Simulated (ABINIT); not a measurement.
# A GW chain in ABINIT: CaS (Oldhamite), part 3 of 3

Wanted: ground state, empty states, screening and self-energy for CaS (Oldhamite).

ABINIT 10.8.3; LDA and many-body steps on it, plane waves. Known limits of the many-body steps: not at the basis limit; coarse k mesh.

So far. Step 4 (Empty states on the mesh, 4×4×4 mesh, 54 bands): On this mesh the gap is 2.141 eV. Step 5 (Screening, 4×4×4 mesh, 50 bands, screening to 106.1 eV): Local fields lower ε∞ by 14 %. On a Γ-centred mesh this coarse the value itself is usually too large, while a short band sum pulls it down.

The database entry behind the starting cell differs from later determinations by our own check (0.1 to 0.3 % short, probably kX units), so it need not match the best structure at ambient conditions.

## Step 6: Self-energy, 4×4×4 mesh, 50 bands, screening to 106.1 eV

The self-energy is evaluated for the states that the input lists, and the levels follow from it, in one-shot runs by the linearised quasiparticle equation.

This step: G0W0 on LDA, plane waves, norm-conserving pseudopotentials.

run.abi reads:

```
acell 3*1.0 Angstrom
rprim 
  -0.000000000000 2.843000000000 2.843000000000
  2.843000000000 -0.000000000000 2.843000000000
  2.843000000000 2.843000000000 -0.000000000000
ntypat 2
znucl 20 16
natom 2
typat 1 2
xred 
  0.000000000000 0.000000000000 0.000000000000
  0.500000000000 0.500000000000 0.500000000000
pp_dirpath "pseudos"
pseudos "Ca.upf, S.upf"
ecut 30
ngkpt 4 4 4
nshiftk 1
shiftk 0 0 0
kptopt 1
chksymbreak 0
istwfk *1
occopt 1
irdwfk 1
optdriver 4
nband 50
gwcalctyp 0
ecutsigx 30
symsigma 1
nkptgw 2
kptgw 
  0.0000000000 0.0000000000 0.0000000000
  0.5000000000 0.5000000000 0.0000000000
bdgw 
  6 12
  7 10
ecuteps 3.9
irdscr 1
ppmodel 1
indata_prefix "in"
outdata_prefix "out"
tmpdata_prefix "tmp"
```

The run is started by

```console
> OMP_NUM_THREADS=1 mpirun -n 4 abinit run.abi > log
```

Numbers of over 12 decimals in the logs are rounded to 6 here.

Output:

```text
.Version 10.8.3 of ABINIT. v10.8.2 released Aug 2026.

 Symmetries : space group Fm -3 m (#225); Bravais cF (face-center cubic)
[... echo of the input left out ...]
== DATASET  1 ==================================================================
-   mpi_nproc: 4, omp_nthreads: 1 (-1 if OMP is not activated)

--- !DatasetInfo
iteration_state: {dtset: 1, }
dimensions: {natom: 2, nkpt: 8, mband: 50, nsppol: 1, nspinor: 1, nspden: 1, mpw: 2468, }
cutoff_energies: {ecut:  30.0, pawecutdg:  -1.0, }
electrons: {nelect:   1.60000000E+01, charge:   0.00000000E+00, occopt:   1.00000000E+00, tsmear:   1.00000000E-02, }

 SIGMA: Calculation of the GW corrections

 Based on a program developped by R.W. Godby, V. Olevano, G. Onida, and L. Reining.
 Incorporated in ABINIT by V. Olevano, G.-M. Rignanese, and M. Torrent.
.Using double precision arithmetic ; gwpc =  8

[... cell and pseudopotentials left out ...]
--------------------------------------------------------------------------------

 ==== K-mesh for the wavefunctions ====
 Number of points in the irreducible wedge :     8
[... list of points left out ...]
 Together with 48 symmetry operations and time-reversal symmetry
 yields    64 points in the full Brillouin Zone.

 ==== Q-mesh for screening function ====
 Number of points in the irreducible wedge :     8
[... list of points left out ...]
 Together with 48 symmetry operations and time-reversal symmetry
 yields    64 points in the full Brillouin Zone.

 vcoul_init : cutoff-mode = AUXILIARY_FUNCTION
 q-points for optical limit:   1
     1)      0.000010    0.000020    0.000030
 setmesh: FFT mesh size selected  =    40x   40x   40
          total number of points  =        64000

 Number of electrons calculated from density =   16.0000; Expected =   16.0000
 average of density, n =  0.051590
 r_s =    1.6664
 omega_plasma =   21.9097 [eV]

 === KS Band Gaps ===
  >>>> For spin  1
   Minimum direct gap =   2.9650 [eV], located at k-point      :   0.5000  0.5000  0.0000
   Fundamental gap    =   2.1409 [eV], Top of valence bands at :   0.0000  0.0000  0.0000
                                       Bottom of conduction at :   0.5000  0.5000  0.0000
 SIGMA fundamental parameters:
 PLASMON POLE MODEL  1
 number of plane-waves for SigmaX                 2421
 number of plane-waves for SigmaC and W            113
 number of plane-waves for wavefunctions          2421
 number of bands                                    50
 number of independent spin polarizations            1
 number of spinorial components                      1
 number of k-points in IBZ                           8
 number of q-points in IBZ                           8
 number of symmetry operations                      48
 number of k-points in BZ                           64
 number of q-points in BZ                           64
 number of frequencies for dSigma/dE                 9
 frequency step for dSigma/dE [eV]                0.25
 number of omega for Sigma on real axis              0
 max omega for Sigma on real axis  [eV]           0.00
 zcut for avoiding poles [eV]                     0.10

 EPSILON^-1 parameters (SCR file):
 dimension of the eps^-1 matrix on file            113
 dimension of the eps^-1 matrix used               113
 number of plane-waves for wavefunctions          2421
 number of bands                                    50
 number of q-points in IBZ                           8
 number of frequencies                               2
 number of real frequencies                          1
 number of imag frequencies                          1

 matrix elements of self-energy operator (all in [eV])

 Perturbative Calculation

--- !SelfEnergy_ee
iteration_state: {dtset: 1, }
kpoint     : [   0.000,    0.000,    0.000, ]
spin       : 1
KS_gap     :    3.902
QP_gap     :    5.452
Delta_QP_KS:    1.550
data: !SigmaeeData |
     Band     E0 <VxcDFT>   SigX SigC(E0)      Z dSigC/dE  Sig(E)    E-E0       E
        6   4.004 -13.024 -16.098   2.150   0.784  -0.276 -13.748  -0.725   3.279
        7   4.004 -13.024 -16.098   2.150   0.784  -0.276 -13.748  -0.725   3.279
        8   4.004 -13.024 -16.098   2.150   0.784  -0.276 -13.748  -0.725   3.279
        9   7.906  -9.868  -5.092  -3.765   0.816  -0.226  -9.043   0.825   8.731
       10   7.968 -12.379  -6.169  -4.041   0.809  -0.236 -10.623   1.756   9.724
       11   7.968 -12.379  -6.169  -4.041   0.809  -0.236 -10.623   1.756   9.724
       12   7.968 -12.380  -6.169  -4.041   0.809  -0.236 -10.623   1.756   9.724

--- !SelfEnergy_ee
iteration_state: {dtset: 1, }
kpoint     : [   0.500,    0.500,    0.000, ]
spin       : 1
KS_gap     :    2.965
QP_gap     :    5.033
Delta_QP_KS:    2.068
data: !SigmaeeData |
     Band     E0 <VxcDFT>   SigX SigC(E0)      Z dSigC/dE  Sig(E)    E-E0       E
        7   3.180 -12.597 -15.985   2.358   0.781  -0.280 -13.401  -0.804   2.376
        8   3.180 -12.597 -15.985   2.358   0.781  -0.280 -13.401  -0.804   2.376
        9   6.144 -10.499  -5.428  -3.526   0.818  -0.222  -9.235   1.264   7.409
       10   9.468 -15.088  -8.111  -4.144   0.804  -0.243 -12.810   2.279  11.747

== END DATASET(S) ==============================================================
================================================================================

 -outvars: echo values of variables after computation  --------
           etotal      0.0000000000E+00
            nband          50
             nkpt           8
          spgroup         225
 [... the other variables as echoed above ...]

 Calculation completed.
```

Wall time 3.6 s (4 MPI ranks of Arm Neoverse V1, shared host); peak memory 0.46 GiB.

This step gave:

- G0W0 gap on the points computed: 4.13 eV
- starting gap on the mesh: 2.141 eV
- k of the valence top: 0, 0, 0
- k of the conduction bottom: 0.5, 0.5, 0
- Z at the valence top: 0.784
- Z at the conduction bottom: 0.818
- least direct G0W0 gap on the computed points: 5.033 eV

The gap on the mesh goes from 2.14 eV to 4.13 eV, a correction of +1.99 eV.

Limits: finite bands, cutoff and mesh; coarse k mesh. v1 is the top filled band, c1 the lowest empty one. Levels before and after the correction, in eV, zero at the valence-band top of each column:

```csv
,conduction bottom,valence top
Kohn-Sham,2.14,0.00
G0W0,4.13,0.00
```

```csv
,level,energy (eV)
Kohn-Sham,Γ v3-v1,0.000
Kohn-Sham,Γ c1,3.902
Kohn-Sham,Γ c2-c4,3.964
Kohn-Sham,(0.5 0.5 0) v2-v1,-0.824
Kohn-Sham,(0.5 0.5 0) c1,2.141
Kohn-Sham,(0.5 0.5 0) c2,5.464
G0W0,Γ v3-v1,0.000
G0W0,Γ c1,5.452
G0W0,Γ c2-c4,6.445
G0W0,(0.5 0.5 0) v2-v1,-0.903
G0W0,(0.5 0.5 0) c1,4.130
G0W0,(0.5 0.5 0) c2,8.468
```

## Step 7: Where the time went

Times are wall times on 4 MPI ranks of Arm Neoverse V1, shared host, good to a factor of about two.

```csv
step,time,share,memory (GiB)
ground state,6.6 s,18 %,0.28
bands along the symmetry lines,13 s,34 %,0.27
empty states on the mesh,8 s,22 %,0.26
screening,6.1 s,17 %,0.46
self-energy,3.6 s,10 %,0.46
```

## Step 8: Results

```
LDA gap              : 2.14 eV, indirect
G0W0 gap on the mesh : 4.13 eV
GW settings          : 4×4×4 mesh, 50 bands, screening to 106.1 eV, Godby-Needs plasmon pole
known limits         : not at the basis limit; coarse k mesh
```

What this shows: G0W0 moves the gap on the mesh from 2.14 eV to 4.13 eV (+1.99 eV), with Z of 0.78 and 0.82 at the edges. Local fields lower the RPA ε∞ on this mesh from 6.34 to 5.44; a Γ-centred mesh this coarse tends to raise both, most where the direct gap is narrow, while a short band sum lowers them. Only 2 of the mesh's irreducible points were corrected, so a valley elsewhere could overtake. The dearest step here is «bands along the symmetry lines». Bands and cutoff are finite, so the gap is not at the basis limit. The miss can reach some tenths of an eV and take either sign; the mesh is an error of its own. In the G0W0 run levels were corrected at 2 k points alone, so a gap called «on the mesh» is the least over those, and an edge elsewhere would be missed. The 4×4×4 mesh is coarse for this cell, which bears on the long-range parts of exchange and screening.

[Paths, hosts, dates, memory and timing lines, banners, echoed tables and standing remarks are left out of the program output.]

[Logs are printed without paths, hosts, clocks, repeated set-up lines and the standing remarks that a program may print on its own settings, such as how far it seeks lower states.]

[Runs of the session that timed out or met a known fault of the program may be left out.]

[Hosts, paths, dates, database ids (printed as entryN), source tags and the programs' standing remarks are cut or masked in the printed files.]

[G0W0 gaps are taken among the corrected bands and points alone; a level outside them can change the order at an edge.]

[Where the unnamed code stands beside ABINIT at settings called matched, ABINIT's density can come from a denser mesh and the files from another edition; pairs whose starting gaps differed by over 0.03 eV were left out, so agreement reads better than it is.]
